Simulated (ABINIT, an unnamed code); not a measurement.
# AlPO4 (I-4): one start, several treatments of the self-energy, part 2 of 2

Wanted: the gap of AlPO4 (I-4) under several approximations.

ABINIT 10.8.3; LDA and many-body steps on it, plane waves. Known limits of the many-body steps: not at the basis limit.

So far. Step 5 (G0W0, von der Linden-Horsch plasmon pole): Against G0W0 in ABINIT (4×4×4 mesh, 129 bands, screening to 141.5 eV, Godby-Needs plasmon pole), the gap moves by +0.206 eV. Step 6 (G0W0, Hybertsen-Louie plasmon pole): Against G0W0 in ABINIT (4×4×4 mesh, 129 bands, screening to 141.5 eV, Godby-Needs plasmon pole), the gap moves by +0.367 eV.

### Step 7. One-shot Hartree-Fock

This step: one-shot Hartree-Fock on LDA, plane waves, norm-conserving pseudopotentials.

The input, run.abi:

```
acell 3*1.0 Angstrom
rprim 
  -2.510356154100 2.510356154100 3.689080783300
  2.510356154100 -2.510356154100 3.689080783300
  2.510356154100 2.510356154100 -3.689080783300
ntypat 3
znucl 13 15 8
natom 6
typat 1 2 3 3 3 3
xred 
  0.000000000000 0.000000000000 0.000000000000
  0.750000000000 0.250000000000 0.500000000000
  0.961978630000 0.598111740000 0.824924340000
  0.862945710000 0.038021370000 0.636133110000
  0.773187400000 0.137054290000 0.175075660000
  0.401888260000 0.226812600000 0.363866890000
pp_dirpath "pseudos"
pseudos "Al.upf, P.upf, O.upf"
ecut 36
ngkpt 4 4 4
nshiftk 1
shiftk 0 0 0
kptopt 1
chksymbreak 0
istwfk *1
occopt 1
irdwfk 1
optdriver 4
nband 20
gwcalctyp 5
ecutsigx 36
symsigma 1
nkptgw 1
kptgw 
  0.0000000000 0.0000000000 0.0000000000
bdgw 
  15 18
ixc_sigma 40
fftgw 31
indata_prefix "in"
outdata_prefix "out"
tmpdata_prefix "tmp"
```

On the command line:

```console
> OMP_NUM_THREADS=1 mpirun -n 8 abinit run.abi > log
```

Numbers of over 12 decimals in the logs are rounded to 6 here.

The log of the run:

```text
.Version 10.8.3 of ABINIT. v10.8.2 released Aug 2026.

 Symmetries : space group I-4 (# 82); Bravais tI (body-center tetrag.)
[... echo of the input left out ...]
== DATASET  1 ==================================================================
-   mpi_nproc: 8, omp_nthreads: 1 (-1 if OMP is not activated)

--- !DatasetInfo
iteration_state: {dtset: 1, }
dimensions: {natom: 6, nkpt: 14, mband: 20, nsppol: 1, nspinor: 1, nspden: 1, mpw: 6498, }
cutoff_energies: {ecut:  36.0, pawecutdg:  -1.0, }
[...]
16  -1.274 -19.565 -25.568   0.000   1.000   0.000 -25.568  -6.002  -7.277
       17   4.400  -9.390  -5.053   0.000   1.000   0.000  -5.053   4.337   8.737
       18   7.372 -10.449  -4.984   0.000   1.000   0.000  -4.984   5.465  12.836

== END DATASET(S) ==============================================================
================================================================================

 -outvars: echo values of variables after computation  --------
           etotal      0.0000000000E+00
            nband          20
             nkpt          14
          spgroup          82
 [... the other variables as echoed above ...]

 Calculation completed.
```

Numbers from this step:

| Quantity | Value |
| --- | --- |
| quasiparticle gap on the points computed | 16.01 eV |
| starting gap on the mesh | 5.674 eV |
| k of the valence top | 0, 0, 0 |
| k of the conduction bottom | 0, 0, 0 |
| least direct quasiparticle gap on the computed points | 16.01 eV |

Against G0W0 in ABINIT (4×4×4 mesh, 129 bands, screening to 141.5 eV, Godby-Needs plasmon pole), the gap moves by +7.192 eV.

### Step 8. Screening, 4×4×4 mesh, 129 bands, screening to 141.5 eV

This step: RPA screening on LDA, plane waves, norm-conserving pseudopotentials.

run.abi, as its differences from that of step 7:

```diff
@@ -27,14 +27,14 @@
 irdwfk 1
-optdriver 4
-nband 20
-gwcalctyp 5
-ecutsigx 36
-symsigma 1
-nkptgw 1
-kptgw 
-  0.0000000000 0.0000000000 0.0000000000
-bdgw 
-  15 18
-ixc_sigma 40
-fftgw 31
+optdriver 3
+nband 129
+ecuteps 5.2
+inclvkb 2
+awtr 1
+symchi 1
+gwcalctyp 2
+nfreqre 16
+freqremax 40 eV
+nfreqim 8
+spmeth 1
+nomegasf 120
 indata_prefix "in"
```

The log of the run:

```text
.Version 10.8.3 of ABINIT. v10.8.2 released Aug 2026.

 Symmetries : space group I-4 (# 82); Bravais tI (body-center tetrag.)
[... echo of the input left out ...]
== DATASET  1 ==================================================================
-   mpi_nproc: 8, omp_nthreads: 1 (-1 if OMP is not activated)

--- !DatasetInfo
iteration_state: {dtset: 1, }
dimensions: {natom: 6, nkpt: 14, mband: 129, nsppol: 1, nspinor: 1, nspden: 1, mpw: 6498, }
cutoff_energies: {ecut:  36.0, pawecutdg:  -1.0, }
electrons: {nelect:   3.20000000E+01, charge:   0.00000000E+00, occopt:   1.00000000E+00, tsmear:   1.00000000E-02, }

 SCREENING: Calculation of the susceptibility and dielectric matrices

 Based on a program developped by R.W. Godby, V. Olevano, G. Onida, and L. Reining.
 Incorporated in ABINIT by V. Olevano, G.-M. Rignanese, and M. Torrent.
.Using double precision arithmetic ; gwpc =  8

[... cell and pseudopotentials left out ...]
--------------------------------------------------------------------------------

 ==== K-mesh for the wavefunctions ====
 Number of points in the irreducible wedge :    14
[... list of points left out ...]
 Together with  4 symmetry operations and time-reversal symmetry
 yields    64 points in the full Brillouin Zone.

 ==== Q-mesh for the screening function ====
 Number of points in the irreducible wedge :    14
[... list of points left out ...]
 Together with  4 symmetry operations and time-reversal symmetry
 yields    64 points in the full Brillouin Zone.

 setmesh: FFT mesh size selected  =    45x   45x   45
          total number of points  =        91125

 vcoul_init : cutoff-mode = AUXILIARY_FUNCTION
 q-points for optical limit:   1
     1)      0.000010    0.000020    0.000030

- screening: taking advantage of time-reversal symmetry
- Maximum band index for partially occupied states nbvw = 16
- Remaining bands to be divided among processors   nbcw = 113
- Number of bands treated by each node ~14

 Number of electrons calculated from density =   32.0000; Expected =   32.0000
 average of density, n =  0.050992
 r_s =    1.6729
 omega_plasma =   21.7825 [eV]

 calculating chi0 at frequencies [eV] :
  1    0.000000E+00    0.000000E+00
  2    2.666667E+00    0.000000E+00
  3    5.333333E+00    0.000000E+00
[...]
23    0.000000E+00    5.547626E+01
 24    0.000000E+00    7.811117E+01

--------------------------------------------------------------------------------
  q-point number  1        q = ( 0.000000, 0.000000, 0.000000) [r.l.u.]
--------------------------------------------------------------------------------
[... chi0 elements left out ...]
  [... further frequencies ...]

 No. of calculated frequencies >  15, stop printing
 For q-point:  0.000010 0.000020 0.000030
  dielectric constant =   2.0714
  dielectric constant without local fields =   2.2946

  Average fulfillment of the sum rule on Im[epsilon] for q-point    1 :     60.18  [%]
[... wings left out ...]
  q-point number  2        q = ( 0.250000, 0.000000, 0.000000) [r.l.u.]
--------------------------------------------------------------------------------
[... chi0 elements left out ...]
  [... further frequencies ...]

 No. of calculated frequencies >  15, stop printing
  Average fulfillment of the sum rule on Im[epsilon] for q-point    2 :     71.02  [%]

 [... 12 further q-points ...]
```

Numbers from this step:

```
ε∞ with local fields, on this mesh, along the program's q direction : 2.071
the same without local fields                                       : 2.295
plasma frequency                                                    : 21.78 eV
plane waves in the screening matrix                                 : 347
```

### Step 9. G0W0, contour deformation

This step: G0W0 on LDA, plane waves, norm-conserving pseudopotentials.

run.abi, as its differences from that of step 8:

```diff
@@ -27,14 +27,15 @@
 irdwfk 1
-optdriver 3
+optdriver 4
 nband 129
+gwcalctyp 2
+ecutsigx 36
+symsigma 1
+nkptgw 1
+kptgw 
+  0.0000000000 0.0000000000 0.0000000000
+bdgw 
+  15 18
 ecuteps 5.2
-inclvkb 2
-awtr 1
-symchi 1
-gwcalctyp 2
-nfreqre 16
-freqremax 40 eV
-nfreqim 8
-spmeth 1
-nomegasf 120
+irdscr 1
+gwmem 01
 indata_prefix "in"
```

The log of the run:

```text
.Version 10.8.3 of ABINIT. v10.8.2 released Aug 2026.

 Symmetries : space group I-4 (# 82); Bravais tI (body-center tetrag.)
[... echo of the input left out ...]
== DATASET  1 ==================================================================
-   mpi_nproc: 8, omp_nthreads: 1 (-1 if OMP is not activated)

--- !DatasetInfo
iteration_state: {dtset: 1, }
dimensions: {natom: 6, nkpt: 14, mband: 129, nsppol: 1, nspinor: 1, nspden: 1, mpw: 6498, }
cutoff_energies: {ecut:  36.0, pawecutdg:  -1.0, }
[...]
16  -1.274 -19.565 -25.568   3.933   0.807  -0.240 -21.235  -1.669  -2.944
[...]
18   7.372 -10.449  -4.984  -3.168   0.863  -0.159  -8.468   1.981   9.353
       18   0.000   0.000   0.000  -0.000   0.000   0.000  -0.000  -0.000  -0.000

== END DATASET(S) ==============================================================
================================================================================

 -outvars: echo values of variables after computation  --------
           etotal      0.0000000000E+00
            nband         129
             nkpt          14
          spgroup          82
 [... the other variables as echoed above ...]

 Calculation completed.
```

This step gave:

```
G0W0 gap on the points computed              : 8.832 eV
starting gap on the mesh                     : 5.674 eV
k of the valence top                         : 0, 0, 0
k of the conduction bottom                   : 0, 0, 0
least direct G0W0 gap on the computed points : 8.832 eV
```

Against G0W0 in ABINIT (4×4×4 mesh, 129 bands, screening to 141.5 eV, Godby-Needs plasmon pole), the gap moves by +0.010 eV.

### Step 10. The runs together

```csv
run,mesh,bands,screening cutoff (eV),DFT gap (eV),gap on the mesh (eV),direct (eV),ε∞ used
"G0W0, Godby-Needs plasmon pole",4×4×4,129,141.5,5.674,8.822,8.822,2.07
"G0W0, von der Linden-Horsch plasmon pole",4×4×4,129,141.5,5.674,9.028,9.028,2.07
"G0W0, Hybertsen-Louie plasmon pole",4×4×4,129,141.5,5.674,9.189,9.189,2.07
one-shot Hartree-Fock,4×4×4,-,-,5.674,16.014,16.014,-
"G0W0, contour deformation",4×4×4,129,141.5,5.674,8.832,8.832,2.07
```

### Step 11. What came out

| Item | Value |
| --- | --- |
| G0W0, Godby-Needs plasmon pole | 8.822 eV |
| G0W0, von der Linden-Horsch plasmon pole | 9.028 eV |
| G0W0, Hybertsen-Louie plasmon pole | 9.189 eV |
| one-shot Hartree-Fock | 16.014 eV |
| G0W0, contour deformation | 8.832 eV |
| known limits | not at the basis limit |

What this shows: G0W0, von der Linden-Horsch plasmon pole: +0.206 eV against G0W0, Godby-Needs plasmon pole. G0W0, Hybertsen-Louie plasmon pole: +0.367 eV against G0W0, Godby-Needs plasmon pole. One-shot Hartree-Fock: +7.192 eV against G0W0, Godby-Needs plasmon pole. G0W0, contour deformation: +0.010 eV against G0W0, Godby-Needs plasmon pole. Bare exchange alone opens the gap to 16.01 eV; against G0W0, correlation takes back 7.19 eV. Bands and cutoff are finite, so the gap is not at the basis limit. The miss can reach some tenths of an eV and take either sign; the mesh is an error of its own. In the G0W0 runs levels were corrected at 1 k point alone, so a gap called «on the mesh» is the least over those, and an edge elsewhere would be missed.

[Paths, hosts, dates, memory and timing lines, banners, echoed tables and standing remarks are left out of the program output.]

[Logs are printed without paths, hosts, clocks, repeated set-up lines and the standing remarks that a program may print on its own settings, such as how far it seeks lower states.]

[Runs of the session that timed out or met a known fault of the program may be left out.]

[Hosts, paths, dates, database ids (printed as entryN), source tags and the programs' standing remarks are cut or masked in the printed files.]

[G0W0 gaps are taken among the corrected bands and points alone; a level outside them can change the order at an edge.]

[Where the unnamed code stands beside ABINIT at settings called matched, ABINIT's density can come from a denser mesh and the files from another edition; pairs whose starting gaps differed by over 0.03 eV were left out, so agreement reads better than it is.]
